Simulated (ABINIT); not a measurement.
**Quasiparticle gap of TlBr (Pm-3m) in ABINIT**

Aim: the G0W0 gap of TlBr (Pm-3m) on PBE, step by step.

Main program and level: ABINIT 10.8.3; PBE and many-body steps on it, plane waves.

Most raw output is cut from this account.

### Step 1. The starting structure

Symmetry: Pm-3m, No. 221, cubic system. Conventional cell: a = 3.980 Å, b = 3.980 Å, c = 3.980 Å, α = 90.00°, β = 90.00°, γ = 90.00°. Nearest to Tl lie 8 Br at 3.45 Å. Nearest to Br lie 8 Tl at 3.45 Å. Farther neighbours and most contacts between anions are not listed.

The cell and positions come from the Crystallography Open Database and are kept as given unless a step says otherwise. Spin-orbit coupling is left out unless a step names it.

### Step 2. Ground state

This step: ABINIT 10.8.3; DFT, PBE, plane waves, norm-conserving pseudopotentials.

The ground-state density comes first.

run.abi

```
acell 3*1.0 Angstrom
rprim 
  3.980000000000 0.000000000000 0.000000000000
  0.000000000000 3.980000000000 0.000000000000
  0.000000000000 0.000000000000 3.980000000000
ntypat 2
znucl 81 35
natom 2
typat 1 2
xred 
  0.000000000000 0.000000000000 0.000000000000
  0.500000000000 0.500000000000 0.500000000000
pp_dirpath "pseudos"
pseudos "Tl.upf, Br.upf"
ecut 34
ngkpt 6 6 6
nshiftk 1
shiftk 0 0 0
kptopt 1
chksymbreak 0
nband 24
occopt 1
tolvrs 1e-10
nstep 60
prtwf 0
optforces 0
optstress 0
indata_prefix "in"
outdata_prefix "out"
tmpdata_prefix "tmp"
```

Command:

```
$ OMP_NUM_THREADS=1 mpirun -n 4 abinit run.abi > log
```

Wall time 19 s (4 MPI ranks of Arm Neoverse V1, shared host); peak memory 0.31 GiB; 77 s of CPU time.

Numbers from this step:

| Quantity | Value |
| --- | --- |
| total energy | -8884.3398 eV |
| gap | 1.863 eV |
| k of the valence top | 0.5, 0, 0 |
| k of the conduction bottom | 0.5, 0, 0 |
| least direct gap | 1.863 eV |

The gap is direct, at (0.500, 0.000, 0.000).

### Step 3. Bands along the symmetry lines

The cheap functional maps the bands first; the places of the edges decide which points the dearer methods must see.

run.abi

```
acell 3*1.0 Angstrom
rprim 
  3.980000000000 0.000000000000 0.000000000000
  0.000000000000 3.980000000000 0.000000000000
  0.000000000000 0.000000000000 3.980000000000
ntypat 2
znucl 81 35
natom 2
typat 1 2
xred 
  0.000000000000 0.000000000000 0.000000000000
  0.500000000000 0.500000000000 0.500000000000
pp_dirpath "pseudos"
pseudos "Tl.upf, Br.upf"
ecut 34
iscf -2
irdden 1
kptopt 0
nkpt 50
kpt 
  0.00000000 0.00000000 0.00000000
  0.00000000 0.06250000 0.00000000
  0.00000000 0.12500000 0.00000000
  0.00000000 0.18750000 0.00000000
  0.00000000 0.25000000 0.00000000
  0.00000000 0.31250000 0.00000000
  0.00000000 0.37500000 0.00000000
  0.00000000 0.43750000 0.00000000
  0.00000000 0.50000000 0.00000000
  0.06250000 0.50000000 0.00000000
  0.12500000 0.50000000 0.00000000
  0.18750000 0.50000000 0.00000000
  0.25000000 0.50000000 0.00000000
  0.31250000 0.50000000 0.00000000
  0.37500000 0.50000000 0.00000000
  0.43750000 0.50000000 0.00000000
  0.50000000 0.50000000 0.00000000
  0.43750000 0.43750000 0.00000000
  0.37500000 0.37500000 0.00000000
  0.31250000 0.31250000 0.00000000
  0.25000000 0.25000000 0.00000000
  0.18750000 0.18750000 0.00000000
  0.12500000 0.12500000 0.00000000
  0.06250000 0.06250000 0.00000000
  0.00000000 0.00000000 0.00000000
  0.06250000 0.06250000 0.06250000
  0.12500000 0.12500000 0.12500000
  0.18750000 0.18750000 0.18750000
  0.25000000 0.25000000 0.25000000
  0.31250000 0.31250000 0.31250000
  0.37500000 0.37500000 0.37500000
  0.43750000 0.43750000 0.43750000
  0.50000000 0.50000000 0.50000000
  0.43750000 0.50000000 0.43750000
  0.37500000 0.50000000 0.37500000
  0.31250000 0.50000000 0.31250000
  0.25000000 0.50000000 0.25000000
  0.18750000 0.50000000 0.18750000
  0.12500000 0.50000000 0.12500000
  0.06250000 0.50000000 0.06250000
  0.00000000 0.50000000 0.00000000
  0.50000000 0.50000000 0.50000000
  0.50000000 0.50000000 0.43750000
  0.50000000 0.50000000 0.37500000
  0.50000000 0.50000000 0.31250000
  0.50000000 0.50000000 0.25000000
  0.50000000 0.50000000 0.18750000
  0.50000000 0.50000000 0.12500000
  0.50000000 0.50000000 0.06250000
  0.50000000 0.50000000 0.00000000
istwfk *1
nband 26
nbdbuf 2
tolwfr 1e-08
nstep 40
prtwf 0
prtvol 0
indata_prefix "in"
outdata_prefix "out"
tmpdata_prefix "tmp"
```

Run time: 23 s. Hardware: 4 MPI ranks; peak memory 0.32 GiB; 90 s of CPU time.

This step gave:

```
gap                        : 1.863 eV
k of the valence top       : 0, 0.5, 0
k of the conduction bottom : 0, 0.5, 0
least direct gap           : 1.863 eV
```

The gap is 1.863 eV, as in the run before at this level.

Electronic bands along the path, in eV, zero at the top of the highest filled band:

| point | band 16 | band 17 | band 18 | band 19 | band 20 | band 21 | band 22 | band 23 |
| --- | --- | --- | --- | --- | --- | --- | --- | --- |
| Γ | -4.65 | -1.30 | -1.30 | -1.30 | 7.02 | 7.02 | 7.23 | 7.23 |
| halfway | -5.10 | -1.07 | -1.07 | -0.92 | 4.08 | 6.49 | 6.49 | 7.40 |
| X | -5.53 | -0.80 | -0.80 | 0.00 | 1.86 | 5.77 | 5.77 | 8.02 |
| halfway | -4.99 | -2.10 | -1.12 | -0.76 | 3.40 | 5.11 | 6.39 | 8.68 |
| M | -3.75 | -2.93 | -2.93 | -0.72 | 4.87 | 4.87 | 7.39 | 7.70 |
| halfway | -4.98 | -2.18 | -0.92 | -0.37 | 3.63 | 5.45 | 6.50 | 8.65 |
| Γ | -4.65 | -1.30 | -1.30 | -1.30 | 7.02 | 7.02 | 7.23 | 7.23 |
| halfway | -4.73 | -1.84 | -1.84 | -0.57 | 4.45 | 4.45 | 4.91 | 9.99 |
| R | -2.75 | -1.92 | -1.92 | -1.92 | 2.15 | 2.15 | 2.15 | 12.81 |
| halfway | -4.47 | -2.07 | -1.43 | -1.39 | 3.49 | 3.64 | 5.83 | 9.76 |
| X | -5.53 | -0.80 | -0.80 | 0.00 | 1.86 | 5.77 | 5.77 | 8.02 |
| jump to R | -2.75 | -1.92 | -1.92 | -1.92 | 2.15 | 2.15 | 2.15 | 12.81 |
| halfway | -3.34 | -2.49 | -2.49 | -1.38 | 3.42 | 3.42 | 4.13 | 9.71 |
| M | -3.75 | -2.93 | -2.93 | -0.72 | 4.87 | 4.87 | 7.39 | 7.70 |

### Step 4. Empty states on the mesh, 4×4×4 mesh, 129 bands

The sums over transitions need many empty states on a uniform mesh; this step solves for them.

run.abi

```
acell 3*1.0 Angstrom
rprim 
  3.980000000000 0.000000000000 0.000000000000
  0.000000000000 3.980000000000 0.000000000000
  0.000000000000 0.000000000000 3.980000000000
ntypat 2
znucl 81 35
natom 2
typat 1 2
xred 
  0.000000000000 0.000000000000 0.000000000000
  0.500000000000 0.500000000000 0.500000000000
pp_dirpath "pseudos"
pseudos "Tl.upf, Br.upf"
ecut 34
ngkpt 4 4 4
nshiftk 1
shiftk 0 0 0
kptopt 1
chksymbreak 0
irdden 1
istwfk *1
nband 129
prtvol 0
optdriver 6
gwr_task "HDIAGO"
paral_kgb 0
occopt 1
indata_prefix "in"
outdata_prefix "out"
tmpdata_prefix "tmp"
```

Run time: 2.3 min. Hardware: 4 MPI ranks; peak memory 3.7 GiB; 9.2 min of CPU time.

This step gave:

```yaml
gap: 1.862 eV
k_of_the_valence_top: 0.5, 0, 0
k_of_the_conduction_bottom: 0.5, 0, 0
least_direct_gap: 1.862 eV
k_points_computed: 10
lowest_point_of_the_top_converged_band_above_the_valence_top: 72.2917 eV
```

On this mesh the gap is 1.862 eV.

### Step 5. Screening, 4×4×4 mesh, 121 bands, screening to 136.1 eV

The RPA dielectric matrix is built and inverted for each q.

This step: RPA screening on PBE, plane waves, norm-conserving pseudopotentials.

run.abi: that of step 4 with these lines changed.

```diff
@@ -20,10 +20,11 @@
 chksymbreak 0
-irdden 1
 istwfk *1
-nband 129
-prtvol 0
-optdriver 6
-gwr_task "HDIAGO"
-paral_kgb 0
 occopt 1
+irdwfk 1
+optdriver 3
+nband 121
+ecuteps 5
+inclvkb 2
+awtr 1
+symchi 1
 indata_prefix "in"
```

Elapsed: 67 s, on 4 MPI ranks; peak memory 1 GiB; 4.5 min of CPU time.

This step gave:

- ε∞ with local fields, on this mesh, along the program's q direction: 6.520
- the same without local fields: 7.542
- plasma frequency: 28.83 eV
- plane waves in the screening matrix: 251

Local fields lower ε∞ by 14 %. On a Γ-centred mesh this coarse the value itself is usually too large, while a short band sum pulls it down.

### Step 6. Self-energy, 4×4×4 mesh, 121 bands, screening to 136.1 eV

The self-energy is evaluated for the states that the input lists, and the levels follow from it, in one-shot runs by the linearised quasiparticle equation.

This step: G0W0 on PBE, plane waves, norm-conserving pseudopotentials.

run.abi: that of step 5 with these lines changed.

```diff
@@ -23,8 +23,17 @@
 irdwfk 1
-optdriver 3
+optdriver 4
 nband 121
+gwcalctyp 0
+ecutsigx 34
+symsigma 1
+nkptgw 2
+kptgw 
+  0.5000000000 0.0000000000 0.0000000000
+  0.0000000000 0.0000000000 0.0000000000
+bdgw 
+  17 22
+  17 21
 ecuteps 5
-inclvkb 2
-awtr 1
-symchi 1
+irdscr 1
+ppmodel 1
 indata_prefix "in"
```

Wall time 19 s (4 MPI ranks); peak memory 0.96 GiB; 75 s of CPU time.

Numbers from this step:

* G0W0 gap on the points computed: 3.408 eV
* starting gap on the mesh: 1.862 eV
* k of the valence top: 0.5, 0, 0
* k of the conduction bottom: 0.5, 0, 0
* Z at the valence top: 0.807
* Z at the conduction bottom: 0.832
* least direct G0W0 gap on the computed points: 3.408 eV

The gap on the mesh goes from 1.86 eV to 3.41 eV, a correction of +1.55 eV.

Limits: finite bands, cutoff and mesh; no spin-orbit coupling; coarse k mesh. v1 is the top filled band, c1 the lowest empty one. Levels before and after the correction, in eV, zero at the valence-band top of each column:

|  | conduction bottom | valence top |
| --- | --- | --- |
| Kohn-Sham | 1.86 | 0.00 |
| G0W0 | 3.41 | 0.00 |

|  | level | energy (eV) |
| --- | --- | --- |
| Kohn-Sham | (0.5 0 0) v3-v2 | -0.802 |
| Kohn-Sham | (0.5 0 0) v1 | 0.000 |
| Kohn-Sham | (0.5 0 0) c1 | 1.862 |
| Kohn-Sham | (0.5 0 0) c2-c3 | 5.772 |
| G0W0 | (0.5 0 0) v3-v2 | -1.137 |
| G0W0 | (0.5 0 0) v1 | 0.000 |
| G0W0 | (0.5 0 0) c1 | 3.408 |
| G0W0 | (0.5 0 0) c2-c3 | 7.756 |

### Step 7. Where the time went

Times are wall times on 4 MPI ranks of Arm Neoverse V1, shared host, good to a factor of about two.

| step | time | share | memory (GiB) |
| --- | --- | --- | --- |
| ground state | 19 s | 7 % | 0.31 |
| bands along the symmetry lines | 23 s | 9 % | 0.32 |
| empty states on the mesh | 2.3 min | 52 % | 3.7 |
| screening | 67 s | 25 % | 1.0 |
| self-energy | 19 s | 7 % | 0.96 |

### Step 8. What came out

```yaml
pbe_gap: 1.86 eV, direct
g0w0_gap_on_the_mesh: 3.41 eV
gw_settings: 4×4×4 mesh, 121 bands, screening to 136.1 eV, Godby-Needs plasmon pole
known_limits: not at the basis limit; no spin-orbit coupling; coarse k mesh
```

G0W0 moves the gap on the mesh from 1.86 eV to 3.41 eV (+1.55 eV), with Z of 0.81 and 0.83 at the edges. Local fields lower the RPA ε∞ on this mesh from 7.54 to 6.52; a Γ-centred mesh this coarse tends to raise both, most where the direct gap is narrow, while a short band sum lowers them. Only 2 of the mesh's irreducible points were corrected, so a valley elsewhere could overtake. The dearest step here is «empty states on the mesh». Bands and cutoff are finite, so the gap is not at the basis limit. The miss can reach some tenths of an eV and take either sign; the mesh is an error of its own. In the G0W0 run levels were corrected at 2 k points alone, so a gap called «on the mesh» is the least over those, and an edge elsewhere would be missed. The 4×4×4 mesh is coarse for this cell, which bears on the long-range parts of exchange and screening. Where an edge is built on 6p states of lead, bismuth or thallium, scalar-relativistic gaps usually stand too wide, by a few tenths to over one eV. The many-body steps are scalar-relativistic: spin-orbit coupling is not in them.

[Paths, hosts, dates, memory and timing lines, banners, echoed tables and standing remarks are left out of the program output.]

[Logs are printed without paths, hosts, clocks, repeated set-up lines and the standing remarks that a program may print on its own settings, such as how far it seeks lower states.]

[Runs of the session that timed out or met a known fault of the program may be left out.]

[Hosts, paths, dates, database ids (printed as entryN), source tags and the programs' standing remarks are cut or masked in the printed files.]

[G0W0 gaps are taken among the corrected bands and points alone; a level outside them can change the order at an edge.]

[Where the unnamed code stands beside ABINIT at settings called matched, ABINIT's density can come from a denser mesh and the files from another edition; pairs whose starting gaps differed by over 0.03 eV were left out, so agreement reads better than it is.]
